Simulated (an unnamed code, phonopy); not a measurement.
```xyz
2
Lattice="0.000 3.334 3.334 3.334 0.000 3.334 3.334 3.334 0.000" Properties=species:S:1:pos:R:3 pbc="T T T" subject="How RbBr (Fm-3m) expands on warming" method="DFT LDA, scalar-relativistic, plane waves, PAW" program="unnamed code and phonopy 4.10.0" settings_of_one_run="cutoff 487.2 eV, 4×4×4 k-mesh, fixed occupations, highest temperature 500 K, menu sort converge, 4×4×4 q-mesh" cost="8 runs, 8.7 min in all on 4 threads of Intel Xeon Platinum 8488C (Sapphire Rapids), shared host (the runs of this entry)" notes="The database entry behind the starting cell differs from later determinations by our own check (about 0.5 % short). The program’s warnings: thermal expansion settings." settings_of_these_figures="LDA, 487.2 eV, k 4×4×4, q 4×4×4" volume_expansion_coefficient_at_298_k="111.2 1e-6/K" c_p_at_298_k="25.94 J/mol-atom/K" entropy_at_298_k="52.96 J/mol-atom/K" isothermal_bulk_modulus_at_298_k="15.07 GPa" grueneisen_parameter_at_298_k="1.564" volume_at_298_k="38.20 Å³/atom" principal_linear_expansion_coefficients_at_298_k="37.07, 37.07, 37.07 1e-6/K"
Rb    0.000    0.000    0.000
Br    3.334    3.334    3.334
```

[Logs are printed without paths, hosts, clocks, repeated set-up lines and the standing remarks that a program may print on its own settings, such as how far it seeks lower states.]

[Hosts, paths, dates, database ids (printed as entryN), source tags and the programs' standing remarks are cut or masked in the printed files.]

[A step with changed settings may run another functional than the one named; its input shows which.]
